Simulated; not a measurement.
## Charge state +3 of V_P in BP (F-43m)

Aim: the structure, spin and electronic states of V_P in BP (F-43m) with charge +3. The model is a cell of 54 host atoms with 1 P taken out.

Main program and level: unnamed code; plane-wave PAW DFT, r2SCAN; relaxation and single points of a defect supercell at fixed charge in a uniform background.

## 1. Set-up

The cell holds 53 atoms: 27 B and 26 P. Cell: a = 9.623 Å, b = 9.623 Å, c = 9.623 Å, α = 60.0°, β = 60.0°, γ = 60.0°. It derives from BP (space group F-43m). Nearest the centre at fractional (0.250, 0.583, 0.583): B34 at 1.96 Å, B16 at 1.96 Å, B28 at 1.96 Å, B32 at 1.96 Å, P15 at 3.21 Å, P21 at 3.21 Å, P6 at 3.21 Å, P13 at 3.21 Å. The cell carries charge +3.

Structure file:

```xyz
53
Lattice="0.0000 6.8048 6.8048 6.8048 0.0000 6.8048 6.8048 6.8048 0.0000" Properties=species:S:1:pos:R:3 pbc="T T T"
B     0.0000    0.0000    0.0000
P     3.4024    3.4024    3.4024
B     2.2683    2.2683    0.0000
P     5.6707    5.6707    3.4024
B     4.5365    4.5365    0.0000
P     7.9389    7.9389    3.4024
B     2.2683    0.0000    2.2683
P     5.6707    3.4024    5.6707
B     4.5365    2.2683    2.2683
B     6.8048    4.5365    2.2683
P    10.2072    7.9389    5.6707
B     4.5365    0.0000    4.5365
P     7.9389    3.4024    7.9389
B     6.8048    2.2683    4.5365
P    10.2072    5.6707    7.9389
B     9.0731    4.5365    4.5365
P    12.4755    7.9389    7.9389
B     0.0000    2.2683    2.2683
P     3.4024    5.6707    5.6707
B     2.2683    4.5365    2.2683
P     5.6707    7.9389    5.6707
B     4.5365    6.8048    2.2683
P     7.9389   10.2072    5.6707
B     2.2683    2.2683    4.5365
P     5.6707    5.6707    7.9389
B     4.5365    4.5365    4.5365
P     7.9389    7.9389    7.9389
B     6.8048    6.8048    4.5365
P    10.2072   10.2072    7.9389
B     4.5365    2.2683    6.8048
P     7.9389    5.6707   10.2072
B     6.8048    4.5365    6.8048
P    10.2072    7.9389   10.2072
B     9.0731    6.8048    6.8048
P    12.4755   10.2072   10.2072
B     0.0000    4.5365    4.5365
P     3.4024    7.9389    7.9389
B     2.2683    6.8048    4.5365
P     5.6707   10.2072    7.9389
B     4.5365    9.0731    4.5365
P     7.9389   12.4755    7.9389
B     2.2683    4.5365    6.8048
P     5.6707    7.9389   10.2072
B     4.5365    6.8048    6.8048
P     7.9389   10.2072   10.2072
B     6.8048    9.0731    6.8048
P    10.2072   12.4755   10.2072
B     4.5365    4.5365    9.0731
P     7.9389    7.9389   12.4755
B     6.8048    6.8048    9.0731
P    10.2072   10.2072   12.4755
B     9.0731    9.0731    9.0731
P    12.4755   12.4755   12.4755
```

Screening for the image-charge correction: ε∞ = 9.31, ε0 = 9.42, computed on the host (DFPT, PBEsol, on the r2SCAN cell), and a cell off the functional's own equilibrium shifts the ionic part.

The cell's shortest repeat is 9.6 Å.

## 2. Geometry, r2SCAN

Random displacements of about 0.05 Å break the site symmetry at the start, so that the relaxation can reach a distorted minimum if there is one. Forces are taken on a 2×2×2 shifted mesh. The cell holds 3 electrons fewer than the neutral one, with a uniform background that keeps it neutral on the whole.

qp3.relax/input.yaml

```yaml
crystal:
  lattice:
    - [0.0, 2.26826757, 2.26826757]
    - [2.26826757, 0.0, 2.26826757]
    - [2.26826757, 2.26826757, 0.0]
  atoms:
    - { symbol: B, position: [0.0, 0.0, 0.0] }
    - { symbol: P, position: [0.75, 0.75, 0.75] }
  supercell: [3, 3, 3]
  defects: [{ vacancy: 9 }]
total_charge: 3
basis:
  ecutwfc: 500
  xc_grid: 2
hamiltonian:
  xc: r2scan
kpoints:
  mp_grid: { grid: [2, 2, 2], shift: [0.5, 0.5, 0.5] }
scf:
  occupations: { method: fixed }
  max_iter: 60
output:
  forces: true
  charged_corrections: { epsilon: 9.31, static_epsilon: 9.42 }
relax:
  f_tol: 0.02
  max_steps: 80
  random_displacement: { amplitude: 0.05, seed: 3617 }
checkpoint:
  write: "../qp3.relax.run"
  compress: false
  write_wavefunctions: true
  write_every: 100000
```

Started as:

```sh
> dft run input.yaml --threads 4 --pin off --max-ram 7536MiB --backend cpu --events-out ev --progress --plain --runs-dir out
```

Numbers of over 12 decimals in the logs are rounded to 6 here.

The log of the run:

```text
[... repeated set-up lines and file paths are left out, and long positions are rounded to six places ...]
Engine: dft, aarch64-unknown-linux-gnu
Pseudopotentials: kind: paw
Pseudopotential: B, paw, valence charge 3, recommended cutoff 500 eV (meta_gga), B.paw
Pseudopotential: P, paw, valence charge 5, recommended cutoff 500 eV (meta_gga), P.paw
Functional definition: r2SCAN
  parameter k0 = 0.174
  parameter k1 = 0.065
  parameter a1 = 4.9479
  exchange = r2scan_x(k0 = k0, k1 = k1, a1 = a1)
  correlation = r2scan_c
Crystal: 53 atoms, lattice volume = 630.197 Å³
Basis set: ecut = 500 eV, 16049 PW (Γ), exchange–correlation on 144×144×144 points (8 copies of the dense FFT grid, shifted against one another)
Bands: 157, of which v1, the nominal top of the filled ones, is band 104 counted from 1 (103 counted from 0)
Symmetry: 1 space group operations
k-points: 4 of 8 (time reversal used)
Non-local potential: B, projectors of the file, l = 0: 2, l = 1: 2, l = 2: 1
Non-local potential: P, projectors of the file, l = 0: 2, l = 1: 2, l = 2: 2
PAW form: soft (Blöchl's): semilocal exchange-correlation on the pseudo side does not see the compensation charge
PAW frozen core: B, regenerated for the run's functional (the file was generated under x = pbe(κ = 0.804, μ = 0.219515), c = pbe(β = 0.066725))
PAW frozen core: P, regenerated for the run's functional (the file was generated under x = pbe(κ = 0.804, μ = 0.219515), c = pbe(β = 0.066725))
PAW one-centre angular grid: B, 302 points (default); XC on 160 Gauss nodes
PAW one-centre angular grid: P, 302 points (default); XC on 160 Gauss nodes
Initial density: superposition of atomic densities (neutral atoms scaled as one to the charged cell's electrons: chi_scale 0, normalization atom), corrected by the library's trained network
Initial wavefunctions: pseudopotential atomic-orbital guess
Functional: x = r2scan, c = r2scan; τ floored in thin density (d = 2e-4 eV/Å³)
SCF iter   1: F=—  HF=-24009.663354 eV  |F-HF|=—  |Δ(HF+E_count)|=         —  Δρ=1.18e-2  dr2=4.16e0  dr2_τ=3.12e0  ethr=1.77e-3  ⟨swp⟩=5.0  Hψ=2215  notcnv=0  defer=198
preconditioner: auto → Resta (q_TF=auto, 2.268 Å⁻¹)  ε∞=4.6  [insulator: Δε(μ)=0.179 eV  Ē_g=11.287 eV  n_scr=136 (ndim 8)  ℏωp=21.3 eV  f_vac=0.000  ε∞_Penn≈4.6]
SCF iter   2: F=—  HF=-24010.088908 eV  |F-HF|=—  |Δ(HF+E_count)|=   4.26e-1  Δρ=4.75e-3  dr2=1.38e-1  dr2_τ=2.41e-2  ethr=1.77e-3  ⟨swp⟩=3.5  Hψ=830  notcnv=0  defer=203
SCF iter   3: F=—  HF=-24010.085572 eV  |F-HF|=—  |Δ(HF+E_count)|=   3.34e-3  Δρ=2.61e-3  dr2=3.17e-2  dr2_τ=4.76e-4  ethr=6.64e-5  ⟨swp⟩=4.0  Hψ=786  notcnv=0  defer=204
SCF iter   4: F=—  HF=-24010.084355 eV  |F-HF|=—  |Δ(HF+E_count)|=   1.22e-3  Δρ=4.79e-4  dr2=2.24e-3  dr2_τ=5.43e-5  ethr=1.53e-5  ⟨swp⟩=3.0  Hψ=859  notcnv=0  defer=204
SCF iter   5: F=—  HF=-24010.084133 eV  |F-HF|=—  |Δ(HF+E_count)|=   2.23e-4  Δρ=1.41e-4  dr2=4.04e-4  dr2_τ=6.36e-6  ethr=1.08e-6  ⟨swp⟩=2.8  Hψ=881  notcnv=0  defer=204
SCF iter   6: F=—  HF=-24010.084101 eV  |F-HF|=—  |Δ(HF+E_count)|=   3.16e-5  Δρ=4.81e-5  dr2=5.57e-5  dr2_τ=9.57e-7  ethr=1.94e-7  ⟨swp⟩=2.5  Hψ=673  notcnv=0  defer=204
SCF iter   7: F=-24010.084096 eV  HF=-24010.084097 eV  |F-HF|=1.44e-6  |Δ(HF+E_count)|=   3.92e-6  Δρ=1.34e-5  dr2=3.01e-6  dr2_τ=8.53e-8  ethr=4.81e-9  ⟨swp⟩=5.0  Hψ=1969  notcnv=0
SCF 1 converged in 7 iterations: F = -24010.084096 eV  dr2 = 3.01e-6
  greatest PAW one-centre occupation: 0.775 electrons in one spin orbital (limit 2), on the P atom at site 30 (counted from 0), in its partial waves of l = 0
relax step   1: F+E_penalty+E_count = -24010.08409569 eV  Δ(F+E_penalty+E_count) = +0.000e0 eV  max|allowed force component| = 1.844e0 eV/Å  Δτ_max = 0.0000 Å  (7 SCF iters, dr2 threshold 1.00e-5 eV, accepted)
[... the SCF cycles and remarks between the steps are left out from here to the last step ...]
relax step   2: F+E_penalty+E_count = -24011.42704687 eV  Δ(F+E_penalty+E_count) = -1.343e0 eV  max|allowed force component| = 9.301e-1 eV/Å  Δτ_max = 0.1481 Å  (8 SCF iters, dr2 threshold 1.00e-4 eV, accepted)
relax step   3: F+E_penalty+E_count = -24012.26148535 eV  Δ(F+E_penalty+E_count) = -8.344e-1 eV  max|allowed force component| = 3.775e-1 eV/Å  Δτ_max = 0.1781 Å  (6 SCF iters, dr2 threshold 5.41e-5 eV, accepted)
relax step   4: F+E_penalty+E_count = -24012.10531683 eV  Δ(F+E_penalty+E_count) = +1.562e-1 eV  max|allowed force component| = 7.726e-1 eV/Å  Δτ_max = 0.1943 Å  (6 SCF iters, dr2 threshold 2.35e-5 eV, rejected (line search))
relax step   5: F+E_penalty+E_count = -24012.36909225 eV  Δ(F+E_penalty+E_count) = -1.076e-1 eV  max|allowed force component| = 5.549e-2 eV/Å  Δτ_max = 0.0765 Å  (8 SCF iters, accepted)
relax step   6: F+E_penalty+E_count = -24012.37036393 eV  Δ(F+E_penalty+E_count) = -1.272e-3 eV  max|allowed force component| = 1.367e-2 eV/Å  Δτ_max = 0.0074 Å  (5 SCF iters, accepted)
relax step   7: F+E_penalty+E_count = -24012.37044906 eV  Δ(F+E_penalty+E_count) = -8.513e-5 eV  max|allowed force component| = 5.085e-3 eV/Å  Δτ_max = 0.0007 Å  (4 SCF iters, accepted)
relax step   8: F+E_penalty+E_count = -24012.37046737 eV  Δ(F+E_penalty+E_count) = -1.830e-5 eV  max|allowed force component| = 4.602e-3 eV/Å  Δτ_max = 0.0003 Å  (3 SCF iters, accepted)
relax step   9: F+E_penalty+E_count = -24012.37050083 eV  Δ(F+E_penalty+E_count) = -3.347e-5 eV  max|allowed force component| = 6.280e-3 eV/Å  Δτ_max = 0.0006 Å  (4 SCF iters, accepted)
SCF iter   1: F=—  HF=-24012.370955 eV  |F-HF|=—  |Δ(HF+E_count)|=         —  Δρ=4.73e-4  dr2=1.28e-3  dr2_τ=1.68e-4  ethr=6.95e-6  ⟨swp⟩=5.5  Hψ=1218  notcnv=0  defer=204
SCF iter   2: F=—  HF=-24012.370791 eV  |F-HF|=—  |Δ(HF+E_count)|=   1.64e-4  Δρ=2.39e-4  dr2=2.78e-4  dr2_τ=2.04e-6  ethr=6.14e-7  ⟨swp⟩=1.2  Hψ=661  notcnv=0  defer=204
SCF iter   3: F=—  HF=-24012.370742 eV  |F-HF|=—  |Δ(HF+E_count)|=   4.84e-5  Δρ=2.10e-5  dr2=2.11e-6  dr2_τ=3.04e-7  ethr=1.34e-7  ⟨swp⟩=2.0  Hψ=716  notcnv=0  defer=204
SCF iter   4: F=—  HF=-24012.370518 eV  |F-HF|=—  |Δ(HF+E_count)|=   2.24e-4  Δρ=6.80e-6  dr2=1.72e-7  dr2_τ=6.85e-9  ethr=4.81e-11  ⟨swp⟩=5.8  Hψ=2257  notcnv=0
SCF iter   5: F=-24012.370519 eV  HF=-24012.370519 eV  |F-HF|=1.46e-9  |Δ(HF+E_count)|=   1.09e-7  Δρ=1.35e-6  dr2=1.14e-8  dr2_τ=5.28e-10  ethr=4.81e-11  ⟨swp⟩=4.0  Hψ=1760  notcnv=0
SCF 10 converged in 5 iterations: F = -24012.370519 eV  dr2 = 1.14e-8
relax step  10: F+E_penalty+E_count = -24012.37051860 eV  Δ(F+E_penalty+E_count) = -1.776e-5 eV  max|allowed force component| = 1.948e-2 eV/Å  Δτ_max = 0.0023 Å  (5 SCF iters, accepted)
NSCF: frozen V_eff on 4 k-points
the band table was solved once a step of the walk had ended and its energy, with any forces and stress, was formed, with the checks that follow a solve (3720 applications of the Hamiltonian). They found nothing against the state; [...]
iter 1 solved again at ethr=5.51e-12 eV; its pass at ethr=3.10e-3 eV (dr2=1.15e-8 eV) is discarded
SCF iter   1: F=—  HF=-24012.370519 eV  |F-HF|=—  |Δ(HF+E_count)|=         —  Δρ=1.35e-6  dr2=1.15e-8  dr2_τ=5.29e-10  ethr=5.51e-12  ⟨swp⟩=1.0  Hψ=1752  notcnv=0
SCF iter   2: F=-24012.370519 eV  HF=-24012.370519 eV  |F-HF|=1.89e-9  |Δ(HF+E_count)|=   2.65e-9  Δρ=8.17e-7  dr2=3.25e-9  dr2_τ=4.08e-11  ethr=5.51e-12  ⟨swp⟩=3.0  Hψ=1217  notcnv=0
SCF 11 converged in 2 iterations: F = -24012.370519 eV  dr2 = 3.25e-9
NSCF: frozen V_eff on 4 k-points
the band table was solved once a step of the walk had ended and its energy, with any forces and stress, was formed, with the checks that follow a solve (2380 applications of the Hamiltonian). They found nothing against the state; [...]
SCF converged after 2 iterations
Free energy (F): -24012.370519 eV
Harris-Foulkes:  -24012.370519 eV  (|F-HF|=1.89e-9)
Internal energy: -24012.370519 eV  (E = F + TS)
E sigma→0 (E₀):  -24012.370519 eV
Fermi energy:    8.380298 eV
--- Per-component energies (eV) ---
  E_band       = 415.386234
  E_kinetic    = 3144.587982
  E_local      = -2118.521373  (includes V_loc(G=0)·N_el)
  E_nonlocal   = 1157.153504
  E_hartree    = 591.345729
  E_xc         = -2363.442778
  E_vxc        = -2800.937251  (∫ρ·V_xc dr)
  E_paw        = -17129.933033  (= ΣΔE_a)
  E_vpaw       = -277.456278  (= ΣTr[D̂ρ^β])
  E_aug_tail   = -0.000026  (compensation charges beyond the density's cutoff)
  E_vtau       = 127.868433  (kinetic-family band-sum trace: ∫τ·v_τ [+ j·A + Jᵃ·Aᵃ] dr)
  E_ewald      = -7290.700691
  E_core_change = -2.859832  (= ΣΔE_core)
  E_smearing   = -0.000000  (= −TS)
  E_closure    = 0.000000  (closes the sum)
  E_deformation_potential = 47.614020  (in the stress; not in F)
  Σ components = -24012.370519   (vs F -24012.370519, Δ=0.00e0)
--- Forces (eV/Å), atoms counted from 1 ---
  atom   1  B      0.00868904    -0.01672833     0.00162289
  atom   2  P     -0.00810568     0.01946665     0.00352907
  [... 3 atoms left out ...]
  atom   6  P     -0.00135087     0.00610854     0.01256276
  [... 4 atoms left out ...]
  atom  11  P     -0.00944983     0.00750177     0.00563084
  [... 1 atom left out ...]
  atom  13  P      0.00275064     0.00401891    -0.00237126
  [... 1 atom left out ...]
  atom  15  P     -0.00100417     0.01369245     0.00071456
  atom  16  B      0.00443366    -0.00620570    -0.00071933
  [... 10 atoms left out ...]
  atom  27  P     -0.01847063     0.01129320     0.00248319
  atom  28  B      0.00368215     0.00568533    -0.00188922
  [... 3 atoms left out ...]
  atom  32  B     -0.00304605    -0.00628846     0.00187344
  [... 1 atom left out ...]
  atom  34  B      0.01493165    -0.00816109     0.00345826
  [... 16 atoms left out ...]
  atom  51  P      0.00506859     0.00269316     0.00185529
  [... 2 atoms left out ...]
  max |Σ_I F_I| component: 2.01e-3 eV/Å
--- Charged-cell corrections in eV (Makov–Payne, q = +3.000 e, ε = 9.420) ---
  F (periodic)     = -24012.370519  (uncorrected; the corrections below are reported, never added to it)
  E_corr1          = +2.317363  (monopole, q²α_M/2εL)
  F Makov-Payne    = -24010.053155  (F + E_corr1; no measured alignment; for a localised charge, not one spread in a band: unchecked)
  no potential alignment in this run, which stands beside a crystal: run the host's input off dft write-host-input, and read the two finished runs by dft place-levels (neither reads a slab, a wire or a sheet, whose cell leaves a vacuum)
--- Band table (eV) ---
  k-point 0: bands = ["-7.1733", "-6.1737", "-5.5802", "-5.5793", [... 149 left out ...] "15.1574", "15.1642", "15.2118", "15.5917"]
  k-point 1: bands = ["-6.8393", "-6.5012", "-6.1418", "-5.8875", [... 149 left out ...] "15.1621", "15.2501", "15.3056", "15.4456"]
  [... further k-points left out ...]
--- Relaxed structure (10 steps of the walk, 9 accepted, 0 SCFs on fresh bases) ---
  F+E_penalty+E_count = -24012.37051860 eV   max|allowed force component| = 1.948e-2 eV/Å
  atoms:
    - { symbol: B, position: [0.000222, -0.001416, 0.000149] }
    - { symbol: P, position: [0.249758, 0.250103, 0.249810] }
    [... 3 atoms left out ...]
    - { symbol: P, position: [0.247745, 0.250923, 0.919751] }
    [... 4 atoms left out ...]
    - { symbol: P, position: [0.247751, 0.580799, 0.919617] }
    [... 1 atom left out ...]
    - { symbol: P, position: [0.247756, 0.919341, 0.251339] }
    [... 1 atom left out ...]
    - { symbol: P, position: [0.247472, 0.919641, 0.580757] }
    - { symbol: B, position: [-0.043883, 0.680914, 0.681306] }
    [... 10 atoms left out ...]
    - { symbol: P, position: [0.586133, 0.580984, 0.581287] }
    - { symbol: B, position: [0.348233, 0.288345, 0.681422] }
    [... 3 atoms left out ...]
    - { symbol: B, position: [0.348047, 0.680985, 0.289220] }
    [... 1 atom left out ...]
    - { symbol: B, position: [0.348338, 0.681128, 0.681606] }
    [... 16 atoms left out ...]
    - { symbol: P, position: [0.918315, 0.919263, 0.580919] }
    [... 2 atoms left out ...]
```

It took 2.9 min on 4 threads of Arm Neoverse V2, shared host; peak memory 2.9 GiB; 11 min of CPU time.

The steps of the relaxation:

```
step  energy less that of the first step (eV)  largest force component (eV/Å)
   1                                   0.0000                          1.8437
   2                                  -1.3430                          0.9301
   3                                  -2.1774                          0.3775
   4                                  -2.0212                          0.7726
   5                                  -2.2850                          0.0555
   6                                  -2.2863                          0.0137
   7                                  -2.2864                          0.0051
   8                                  -2.2864                          0.0046
   9                                  -2.2864                          0.0063
  10                                  -2.2864                          0.0195
```

Relaxation step 4 was tried and not accepted.

The atoms that moved most (Å, from the sites as typed, ahead of the random displacement, the mean shift of all atoms taken out):

```csv
atom,dx,dy,dz,length
B34,0.205,0.203,0.204,0.353
B28,-0.201,0.201,-0.201,0.348
B32,-0.198,-0.201,0.201,0.347
B16,0.201,-0.200,-0.198,0.346
P15,0.007,-0.036,0.006,0.037
P4,-0.006,-0.033,-0.007,0.035
P51,0.006,-0.006,0.032,0.033
P13,0.032,-0.007,0.006,0.033
```

The largest force component ends at 0.0195 eV/Å, within the tolerance of 0.02 eV/Å. The energy fell by 2.29 eV, counted from the randomly displaced start.

The atoms nearest to the centre after the run:

```csv
atom,distance (Å)
B16,2.309
B32,2.311
B34,2.313
B28,2.318
P15,3.212
P51,3.213
P11,3.213
P27,3.214
P25,3.214
P47,3.214
P13,3.214
P6,3.218
P21,3.218
P45,3.219
P8,3.220
P4,3.223
```

[end of part 1 of 2]

[Logs are printed without paths, hosts, clocks, repeated set-up lines and the standing remarks that a program may print on its own settings, such as how far it seeks lower states.]

[Hosts, paths, dates, database ids (printed as entryN), source tags and the programs' standing remarks are cut or masked in the printed files.]

[A defect's name tells the site on which it was built; relaxed atoms can leave that site.]

[For some hosts the program warned that the k-mesh of the response run may be too coarse for force constants and the static dielectric constant; such warnings are not shown here.]
